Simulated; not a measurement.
**Charge state −1 of Ge_O in La2O3 (P-3m1)**

One charge state (−1) of a substitutional impurity in La2O3 (P-3m1), run in a cell of 40 host atoms with 1 O taken out and 1 Ge put in.

Method: plane-wave PAW DFT, PBEsol; relaxation and single points of a defect supercell at fixed charge in a uniform background.

**1. Starting point**

The cell holds 40 atoms: 16 La, 23 O and 1 Ge. Cell: a = 7.812 Å, b = 7.812 Å, c = 12.083 Å, α = 90.0°, β = 90.0°, γ = 120.0°. It derives from La2O3 (space group P-3m1). Nearest the centre at fractional (0.333, 0.667, 0.677): Ge18 at 0.00 Å, La37 at 2.35 Å, La7 at 2.35 Å, La17 at 2.35 Å, La16 at 2.42 Å, O39 at 2.86 Å, O9 at 2.86 Å, O19 at 2.86 Å. The cell carries charge −1.

The host's dielectric constants go in as inputs: (4.91, 4.91, 4.84) for the electrons alone, (26.37, 26.37, 27.12) with the ions, computed on the host (DFPT, PBEsol).

The cell's shortest repeat is 7.8 Å.

The run is spin-polarised, with the moment locked to 1 μB.

**2. Relaxing the atoms, PBEsol**

Each atom starts 0.05 Å or so off its site in a random direction: a symmetric start keeps its symmetry, and would miss off-centre moves and Jahn–Teller distortions. Forces are taken at one point at (¼, ¼, ¼). The cell holds 1 electron more than the neutral one, with a uniform background that keeps it neutral on the whole. The electron count is odd, so at least one spin is unpaired; this run locks the moment at 1 μB.

qm1_M1.relax/input.yaml

```yaml
crystal:
  lattice:
    - [7.81171717, -6.0e-08, 0.0]
    - [-3.90585854, 6.76514555, 0.0]
    - [0.0, 0.0, 12.08268204]
  atoms:
    - { symbol: La, position: [0.33333333, 0.16666667, 0.37730121] }
    - { symbol: La, position: [0.16666667, 0.33333333, 0.12269879] }
    - { symbol: O, position: [0.33333333, 0.16666667, 0.17701434] }
    - { symbol: O, position: [0.16666667, 0.33333333, 0.32298566] }
    - { symbol: O, position: [0.0, 0.0, 0.0] }
    - { symbol: La, position: [0.33333333, 0.16666667, 0.87730121] }
    - { symbol: La, position: [0.16666667, 0.33333333, 0.62269879] }
    - { symbol: O, position: [0.33333333, 0.16666667, 0.67701434] }
    - { symbol: O, position: [0.16666667, 0.33333333, 0.82298566] }
    - { symbol: O, position: [0.0, 0.0, 0.5] }
    - { symbol: La, position: [0.33333333, 0.66666667, 0.37730121] }
    - { symbol: La, position: [0.16666667, 0.83333333, 0.12269879] }
    - { symbol: O, position: [0.33333333, 0.66666667, 0.17701434] }
    - { symbol: O, position: [0.16666667, 0.83333333, 0.32298566] }
    - { symbol: O, position: [0.0, 0.5, 0.0] }
    - { symbol: La, position: [0.33333333, 0.66666667, 0.87730121] }
    - { symbol: La, position: [0.16666667, 0.83333333, 0.62269879] }
    - { symbol: Ge, position: [0.33333333, 0.66666667, 0.67701434] }
    - { symbol: O, position: [0.16666667, 0.83333333, 0.82298566] }
    - { symbol: O, position: [0.0, 0.5, 0.5] }
    - { symbol: La, position: [0.83333333, 0.16666667, 0.37730121] }
    - { symbol: La, position: [0.66666667, 0.33333333, 0.12269879] }
    - { symbol: O, position: [0.83333333, 0.16666667, 0.17701434] }
    - { symbol: O, position: [0.66666667, 0.33333333, 0.32298566] }
    - { symbol: O, position: [0.5, 0.0, 0.0] }
    - { symbol: La, position: [0.83333333, 0.16666667, 0.87730121] }
    - { symbol: La, position: [0.66666667, 0.33333333, 0.62269879] }
    - { symbol: O, position: [0.83333333, 0.16666667, 0.67701434] }
    - { symbol: O, position: [0.66666667, 0.33333333, 0.82298566] }
    - { symbol: O, position: [0.5, 0.0, 0.5] }
    - { symbol: La, position: [0.83333333, 0.66666667, 0.37730121] }
    - { symbol: La, position: [0.66666667, 0.83333333, 0.12269879] }
    - { symbol: O, position: [0.83333333, 0.66666667, 0.17701434] }
    - { symbol: O, position: [0.66666667, 0.83333333, 0.32298566] }
    - { symbol: O, position: [0.5, 0.5, 0.0] }
    - { symbol: La, position: [0.83333333, 0.66666667, 0.87730121] }
    - { symbol: La, position: [0.66666667, 0.83333333, 0.62269879] }
    - { symbol: O, position: [0.83333333, 0.66666667, 0.67701434] }
    - { symbol: O, position: [0.66666667, 0.83333333, 0.82298566] }
    - { symbol: O, position: [0.5, 0.5, 0.5] }
  host:
    repeats: [2, 2, 2]
    atoms:
      - { symbol: La, position: [0.66666667, 0.33333333, 0.75460243] }
      - { symbol: La, position: [0.33333333, 0.66666667, 0.24539757] }
      - { symbol: O, position: [0.66666667, 0.33333333, 0.35402868] }
      - { symbol: O, position: [0.33333333, 0.66666667, 0.64597132] }
      - { symbol: O, position: [0.0, 0.0, 0.0] }
total_charge: -1
basis:
  ecutwfc: 420
  xc_grid: 2
hamiltonian:
  xc: pbesol
kpoints:
  mp_grid: { grid: [1, 1, 1], shift: [0.25, 0.25, 0.25] }
magnetization:
  spin_polarized: true
  initial_magnetization: 1
  spin_locking: { lock_magnetization: hard }
scf:
  occupations: { method: fixed }
  max_iter: 80
output:
  forces: true
  charged_corrections:
    epsilon: [4.91, 4.91, 4.84]
    static_epsilon: [26.37, 26.37, 27.12]
    defect_position: [0.333333, 0.666667, 0.677055]
relax:
  f_tol: 0.01
  max_steps: 80
  random_displacement: { amplitude: 0.05, seed: 5626 }
checkpoint:
  write: "../qm1_M1.relax.run"
  compress: false
  write_wavefunctions: true
  write_every: 100000
```

Started as:

```sh
> dft run input.yaml --threads 2 --pin off --max-ram 3768MiB --backend cpu --events-out ev --progress --plain --runs-dir out
```

Numbers of over 12 decimals in the logs are rounded to 6 here.

Log:

```text
[... repeated set-up lines and file paths are left out, and long positions are rounded to six places ...]
Engine: dft, aarch64-unknown-linux-gnu
Pseudopotentials: kind: paw
Pseudopotential: La, paw, valence charge 11, recommended cutoff 420 eV (normal), La.paw
Pseudopotential: O, paw, valence charge 6, recommended cutoff 420 eV (normal), O.paw
Pseudopotential: Ge, paw, valence charge 14, recommended cutoff 420 eV (normal), Ge.paw
Functional definition: PBEsol
  exchange = pbesol_x
  correlation = pbesol_c
Crystal: 40 atoms, lattice volume = 638.538 Å³
Basis set: ecut = 420 eV, 12383 PW (Γ), exchange–correlation on 108×108×162 points (8 copies of the dense FFT grid, shifted against one another)
Bands: 205, of which v1, the nominal top of the filled ones, is band 165 counted from 1 (164 counted from 0)
Symmetry: 1 space group operations
k-points: 1
Non-local potential: La, projectors of the file, l = 0: 3, l = 1: 2, l = 2: 2, l = 3: 3
Non-local potential: O, projectors of the file, l = 0: 2, l = 1: 2, l = 2: 1
Non-local potential: Ge, projectors of the file, l = 0: 2, l = 1: 2, l = 2: 3, l = 3: 1
PAW form: soft (Blöchl's): semilocal exchange-correlation on the pseudo side does not see the compensation charge
PAW frozen core: La, regenerated for the run's functional, and the local potential with it (the file was generated under x = pbe(κ = 0.804, μ = 0.219515), c = pbe(β = 0.066725))
PAW frozen core: O, regenerated for the run's functional, and the local potential with it (the file was generated under x = pbe(κ = 0.804, μ = 0.219515), c = pbe(β = 0.066725))
PAW frozen core: Ge, regenerated for the run's functional, and the local potential with it (the file was generated under x = pbe(κ = 0.804, μ = 0.219515), c = pbe(β = 0.066725))
PAW one-centre angular grid: La, 590 points (default); XC on 64 Gauss nodes
PAW one-centre angular grid: O, 110 points (default); XC on 64 Gauss nodes
PAW one-centre angular grid: Ge, 590 points (default); XC on 64 Gauss nodes
Initial density: superposition of atomic densities (chi_scale 0.1, normalization cell, long waves kept (reshape's long-wave potential 0.64 eV rms))
Starting moments: Σ|m| = 1 μB on 40 of 40 sites
Initial wavefunctions: pseudopotential atomic-orbital guess
Functional: x = pbesol(κ = 0.804, μ = 0.123457), c = pbesol(β = 0.046)
SCF iter   1: F=—  HF=-115806.220252 eV  |F-HF|=—  |Δ(HF+E_count)|=         —  Δρ=5.18e-2 (↑5.01e-2 ↓5.18e-2)  dr2=1.30e2  dr2_m=7.31e-2  M=1.000 μB ∫|m|=1.069 μB  β_m=0.30  ethr=3.10e-3  ⟨swp⟩=4.0  Hψ=1350  notcnv=0  defer=74
preconditioner: auto → Resta (q_TF=auto, 2.443 Å⁻¹)  ε∞=6.4  [insulator: Δε(μ)=0.044 eV  Ē_g=10.715 eV  n_scr=146 (ndim 8)  ℏωp=24.9 eV  f_vac=0.000  ε∞_Penn≈6.4]
spin=Collinear: Resta preconditioning applied to the charge; magnetization (m = ρ↑ − ρ↓) channel mixes plain (no charge-response kernel on spin).
SCF iter   2: F=—  HF=-115790.316207 eV  |F-HF|=—  |Δ(HF+E_count)|=    1.59e1  Δρ=1.62e-2 (↑1.62e-2 ↓1.57e-2)  dr2=1.79e1  dr2_m=5.86e-2  M=1.000 μB ∫|m|=1.115 μB  β_m=0.34  ethr=3.10e-3  ⟨swp⟩=5.0  Hψ=760  notcnv=0  defer=70
SCF iter   3: F=—  HF=-115788.305718 eV  |F-HF|=—  |Δ(HF+E_count)|=    2.01e0  Δρ=1.08e-2 (↑1.08e-2 ↓1.01e-2)  dr2=6.89e0  dr2_m=3.37e-2  M=1.000 μB ∫|m|=1.097 μB  β_m=0.54  ethr=3.10e-3  ⟨swp⟩=6.0  Hψ=637  notcnv=0  defer=74
SCF iter   4: F=—  HF=-115787.239896 eV  |F-HF|=—  |Δ(HF+E_count)|=    1.07e0  Δρ=5.38e-3 (↑5.38e-3 ↓5.16e-3)  dr2=7.13e-1  dr2_m=1.23e-3  M=1.000 μB ∫|m|=1.073 μB  β_m=0.52  ethr=2.09e-3  ⟨swp⟩=7.0  Hψ=693  notcnv=0  defer=77
SCF iter   5: F=—  HF=-115787.158167 eV  |F-HF|=—  |Δ(HF+E_count)|=   8.17e-2  Δρ=2.05e-3 (↑1.99e-3 ↓2.05e-3)  dr2=1.51e-1  dr2_m=7.98e-4  M=1.000 μB ∫|m|=1.066 μB  β_m=0.68  ethr=2.17e-4  ⟨swp⟩=4.5  Hψ=697  notcnv=0  defer=77
SCF iter   6: F=—  HF=-115787.175762 eV  |F-HF|=—  |Δ(HF+E_count)|=   1.76e-2  Δρ=9.80e-4 (↑9.33e-4 ↓9.80e-4)  dr2=2.94e-2  dr2_m=1.16e-4  M=1.000 μB ∫|m|=1.059 μB  β_m=0.67  ethr=4.59e-5  ⟨swp⟩=4.0  Hψ=648  notcnv=0  defer=77
SCF iter   7: F=—  HF=-115787.179234 eV  |F-HF|=—  |Δ(HF+E_count)|=   3.47e-3  Δρ=5.17e-4 (↑4.52e-4 ↓5.17e-4)  dr2=6.75e-3  dr2_m=4.17e-5  M=1.000 μB ∫|m|=1.057 μB  β_m=0.65  ethr=8.93e-6  ⟨swp⟩=4.5  Hψ=657  notcnv=0  defer=77
SCF iter   8: F=—  HF=-115787.180310 eV  |F-HF|=—  |Δ(HF+E_count)|=   1.08e-3  Δρ=1.78e-4 (↑1.75e-4 ↓1.78e-4)  dr2=9.83e-4  dr2_m=1.10e-5  M=1.000 μB ∫|m|=1.056 μB  β_m=0.78  ethr=2.05e-6  ⟨swp⟩=2.0  Hψ=615  notcnv=0  defer=77
SCF iter   9: F=—  HF=-115787.181778 eV  |F-HF|=—  |Δ(HF+E_count)|=   1.47e-3  Δρ=9.31e-5 (↑9.15e-5 ↓9.31e-5)  dr2=2.32e-4  dr2_m=7.79e-7  M=1.000 μB ∫|m|=1.056 μB  β_m=0.76  ethr=2.99e-7  ⟨swp⟩=2.5  Hψ=724  notcnv=0  defer=77
SCF iter  10: F=—  HF=-115787.181835 eV  |F-HF|=—  |Δ(HF+E_count)|=   5.70e-5  Δρ=3.73e-5 (↑3.57e-5 ↓3.73e-5)  dr2=3.26e-5  dr2_m=9.69e-8  M=1.000 μB ∫|m|=1.056 μB  β_m=0.73  ethr=7.05e-8  ⟨swp⟩=2.0  Hψ=637  notcnv=0  defer=77
SCF iter  11: F=—  HF=-115787.181837 eV  |F-HF|=—  |Δ(HF+E_count)|=   1.76e-6  Δρ=1.97e-5 (↑1.87e-5 ↓1.97e-5)  dr2=8.75e-6  dr2_m=5.06e-8  M=1.000 μB ∫|m|=1.056 μB  β_m=0.71  ethr=9.90e-9  ⟨swp⟩=3.0  Hψ=646  notcnv=0  defer=77
SCF iter  12: F=-115787.181837 eV  HF=-115787.181838 eV  |F-HF|=6.01e-8  |Δ(HF+E_count)|=   3.15e-7  Δρ=4.44e-6 (↑4.21e-6 ↓4.44e-6)  dr2=6.42e-7  dr2_m=6.44e-9  M=1.000 μB ∫|m|=1.056 μB  ethr=7.60e-10  ⟨swp⟩=4.0  Hψ=1373  notcnv=0
SCF 1 converged in 12 iterations: F = -115787.181837 eV  dr2 = 6.42e-7
  greatest PAW one-centre occupation: 0.999 electrons in one spin orbital (limit 2), on the Ge atom at site 17 (counted from 0), in its partial waves of l = 2
relax step   1: F+E_penalty+E_count = -115787.18183747 eV  Δ(F+E_penalty+E_count) = +0.000e0 eV  max|allowed force component| = 5.845e0 eV/Å  Δτ_max = 0.0000 Å  (12 SCF iters, dr2 threshold 2.50e-6 eV, accepted)
[... the SCF cycles and remarks between the steps are left out from here to the last step ...]
relax step   2: F+E_penalty+E_count = -115789.86126404 eV  Δ(F+E_penalty+E_count) = -2.679e0 eV  max|allowed force component| = 9.170e-1 eV/Å  Δτ_max = 0.1950 Å  (8 SCF iters, dr2 threshold 1.00e-4 eV, accepted)
relax step   3: F+E_penalty+E_count = -115790.45488495 eV  Δ(F+E_penalty+E_count) = -5.936e-1 eV  max|allowed force component| = 7.955e-1 eV/Å  Δτ_max = 0.2000 Å  (7 SCF iters, dr2 threshold 5.26e-5 eV, accepted)
relax step   4: F+E_penalty+E_count = -115790.64066608 eV  Δ(F+E_penalty+E_count) = -1.858e-1 eV  max|allowed force component| = 3.702e-1 eV/Å  Δτ_max = 0.1489 Å  (8 SCF iters, dr2 threshold 3.96e-5 eV, accepted)
[...]
NSCF: frozen V_eff on 1 k-points
the band table was solved once a step of the walk had ended and its energy, with any forces and stress, was formed, with the checks that follow a solve (2318 applications of the Hamiltonian). They found nothing against the state; [...]
SCF converged after 7 iterations
Stability checked in part: among states of this total moment the steps that led to this state did not find it unstable. No probe was made; neither looks for a lower state of another moment (fixed_total_moment; see scf.lower_state_search)
Magnetization: 1.0000 μB (165.0000 up, 164.0000 down)
Absolute magnetization: 1.1011 μB (∫|ρ↑−ρ↓|, with the PAW one-centre terms)
Spin contamination: 0.0038 ħ² per cell (⟨S²⟩ above its minimum at these occupations)
Per-site moments (μB) at R_I (Å): [(0.00338614, 0.970382), (0.000147653, 0.953796), (0.000112866, 0.961330), [... 37 left out ...]
Free energy (F): -115790.961134 eV
Harris-Foulkes:  -115790.961134 eV  (|F-HF|=5.03e-9)
Internal energy: -115790.961134 eV  (E = F + TS)
E sigma→0 (E₀):  -115790.961134 eV
Fermi energy:    12.134087 (↑ 12.134087, ↓ 11.926242) eV
--- Per-component energies (eV) ---
  E_band       = -5.261229
  E_kinetic    = 7281.214497
  E_local      = -14028.045175  (includes V_loc(G=0)·N_el)
  E_nonlocal   = 3102.616647
  E_hartree    = 5227.208272
  E_xc         = -4011.527966
  E_vxc        = -4632.807863  (∫ρ·V_xc dr)
  E_paw        = -90751.241011  (= ΣΔE_a)
  E_vpaw       = -2182.710581  (= ΣTr[D̂ρ^β])
  E_aug_tail   = 0.055864  (compensation charges beyond the density's cutoff)
  E_ewald      = -22615.683970
  E_core_change = 4.441709  (= ΣΔE_core)
  E_smearing   = -0.000000  (= −TS)
  E_closure    = -0.000000  (closes the sum)
  E_deformation_potential = -21.457003  (in the stress; not in F)
  Σ components = -115790.961134   (vs F -115790.961134, Δ=0.00e0)
--- Forces (eV/Å), atoms counted from 1 ---
  atom   1  La     0.00202884     0.00093958     0.00229926
  atom   2  La    -0.00080836    -0.00230113    -0.00016012
  atom   3  O     -0.00016038     0.00040678    -0.00070443
  atom   4  O     -0.00093119     0.00122507     0.00131506
  atom   5  O     -0.00319097     0.00317447     0.00373053
  atom   6  La    -0.00315533    -0.00043385    -0.00182959
  atom   7  La    -0.00019784     0.00044669     0.00455391
  atom   8  O     -0.00372587    -0.00314115    -0.00029645
  atom   9  O     -0.00185954     0.00276974    -0.00076812
  atom  10  O      0.00052086    -0.00210221    -0.00115468
  atom  11  La     0.00335729     0.00408816     0.00082844
  atom  12  La    -0.00113415    -0.00030575     0.00220817
  atom  13  O     -0.00057371     0.00203756    -0.00596423
  atom  14  O      0.00207886    -0.00139317    -0.00257331
  atom  15  O      0.00058130    -0.00396183     0.00219388
  atom  16  La    -0.00185569    -0.00433736    -0.00487717
  atom  17  La     0.00322537     0.00319942     0.00302372
  atom  18  Ge     0.00201687     0.00471524     0.00162349
  atom  19  O      0.00124992     0.00115499     0.00424449
  atom  20  O     -0.00126049     0.00017964    -0.00022145
  atom  21  La     0.00499675    -0.00706731    -0.00137745
  atom  22  La    -0.00012164    -0.00093781    -0.00477891
  atom  23  O      0.00016826    -0.00022341     0.00804150
  atom  24  O     -0.00443896    -0.00009235     0.00066001
  atom  25  O      0.00444712     0.00220974     0.00168791
  atom  26  La     0.00219862    -0.00095360     0.00036715
  atom  27  La     0.00376681    -0.00649081     0.00146417
  atom  28  O     -0.00214187    -0.00177431    -0.00535736
  atom  29  O     -0.00138282     0.00046238    -0.00601449
  atom  30  O     -0.00419798     0.00294528    -0.00300073
  atom  31  La    -0.00344679     0.00363413     0.00122932
  atom  32  La    -0.00057940     0.00015841     0.00027424
  atom  33  O      0.00212717     0.00042671     0.00002916
  atom  34  O     -0.00065567    -0.00068750     0.00095421
  atom  35  O      0.00153534     0.00073326    -0.00176721
  atom  36  La    -0.00270003    -0.00099772     0.00126580
  atom  37  La    -0.00432076     0.00244862     0.00338247
  atom  38  O      0.00483202     0.00071020     0.00144213
  atom  39  O      0.00198902     0.00188768    -0.00245163
  atom  40  O      0.00173970    -0.00274088    -0.00351666
  max |Σ_I F_I| component: 2.06e-5 eV/Å
--- Charged-cell corrections in eV (Makov–Payne, q = -1.000 e, ε = [26.370, 26.370, 27.120]) ---
  F (periodic)     = -115790.961134  (uncorrected; the corrections below are reported, never added to it)
  E_corr1          = +0.081646  (monopole, q²α_M/2ε̄L, of the cell on which ε is isotropic)
  F Makov-Payne    = -115790.879488  (F + E_corr1; no measured alignment; for a localised charge, not one spread in a band: unchecked)
  no potential alignment in this run, which stands beside a crystal: run the host's input off dft write-host-input, and read the two finished runs by dft place-levels (neither reads a slab, a wire or a sheet, whose cell leaves a vacuum)
--- Band table (eV) ---
  k-point 0 ↑: bands = ["-19.5944", "-19.4754", "-19.4522", "-19.3983", [... 197 left out ...] "15.4990", "15.5081", "15.5156", "15.5235"]
  k-point 0 ↓: bands = ["-19.5692", "-19.4645", "-19.4353", "-19.3881", [... 197 left out ...] "15.5066", "15.5169", "15.5240", "15.5303"]
--- Relaxed structure (27 steps of the walk, 23 accepted, 0 SCFs on fresh bases) ---
  F+E_penalty+E_count = -115790.96113383 eV   max|allowed force component| = 8.041e-3 eV/Å
  atoms:
    - { symbol: La, position: [0.336538, 0.169652, 0.374261] }
    - { symbol: La, position: [0.164601, 0.336664, 0.123571] }
    - { symbol: O, position: [0.329640, 0.166536, 0.172241] }
    - { symbol: O, position: [0.158262, 0.336959, 0.322734] }
    - { symbol: O, position: [0.007174, -0.007828, 0.001565] }
    - { symbol: La, position: [0.325649, 0.152541, 0.882449] }
    - { symbol: La, position: [0.113477, 0.263367, 0.637487] }
    - { symbol: O, position: [0.323592, 0.149309, 0.684339] }
    - { symbol: O, position: [0.149785, 0.318242, 0.833102] }
    - { symbol: O, position: [0.005173, -0.005498, 0.495156] }
    - { symbol: La, position: [0.335860, 0.663845, 0.380062] }
    - { symbol: La, position: [0.166689, 0.832877, 0.124274] }
    - { symbol: O, position: [0.334602, 0.664887, 0.176809] }
    - { symbol: O, position: [0.167890, 0.831864, 0.323143] }
    - { symbol: O, position: [0.006477, 0.508707, 0.001347] }
    - { symbol: La, position: [0.342755, 0.656801, 0.882438] }
    - { symbol: La, position: [0.165211, 0.833683, 0.618034] }
    - { symbol: Ge, position: [0.372631, 0.626350, 0.631311] }
    - { symbol: O, position: [0.177430, 0.822119, 0.821361] }
    - { symbol: O, position: [-0.053056, 0.485024, 0.491306] }
    - { symbol: La, position: [0.822072, 0.177645, 0.373795] }
    - { symbol: La, position: [0.659446, 0.340373, 0.116835] }
    - { symbol: O, position: [0.830189, 0.169499, 0.166948] }
    - { symbol: O, position: [0.662221, 0.337596, 0.306119] }
    - { symbol: O, position: [0.490471, -0.007171, 0.001328] }
    - { symbol: La, position: [0.824686, 0.174868, 0.892400] }
    - { symbol: La, position: [0.650459, 0.349248, 0.624028] }
    - { symbol: O, position: [0.811180, 0.188428, 0.696536] }
    - { symbol: O, position: [0.656065, 0.343764, 0.841554] }
    - { symbol: O, position: [0.515025, 0.052388, 0.491152] }
    - { symbol: La, position: [0.830137, 0.663238, 0.374215] }
    - { symbol: La, position: [0.662906, 0.834989, 0.123583] }
    - { symbol: O, position: [0.833010, 0.670014, 0.172260] }
    - { symbol: O, position: [0.662676, 0.841606, 0.322727] }
    - { symbol: O, position: [0.492788, 0.507375, 0.006240] }
    - { symbol: La, position: [0.846897, 0.674200, 0.882400] }
    - { symbol: La, position: [0.735488, 0.885993, 0.637205] }
    - { symbol: O, position: [0.849856, 0.676157, 0.684328] }
    - { symbol: O, position: [0.681099, 0.849867, 0.832877] }
    - { symbol: O, position: [0.516238, 0.483738, 0.480840] }
```

Run time: 12 min. Hardware: 2 threads of Arm Neoverse V2, shared host; peak memory 1.7 GiB; 24 min of CPU time.

(Continued in part 2 of 2.)

[Logs are printed without paths, hosts, clocks, repeated set-up lines and the standing remarks that a program may print on its own settings, such as how far it seeks lower states.]

[Hosts, paths, dates, database ids (printed as entryN), source tags and the programs' standing remarks are cut or masked in the printed files.]

[A defect's name tells the site on which it was built; relaxed atoms can leave that site.]

[For some hosts the program warned that the k-mesh of the response run may be too coarse for force constants and the static dielectric constant; such warnings are not shown here.]
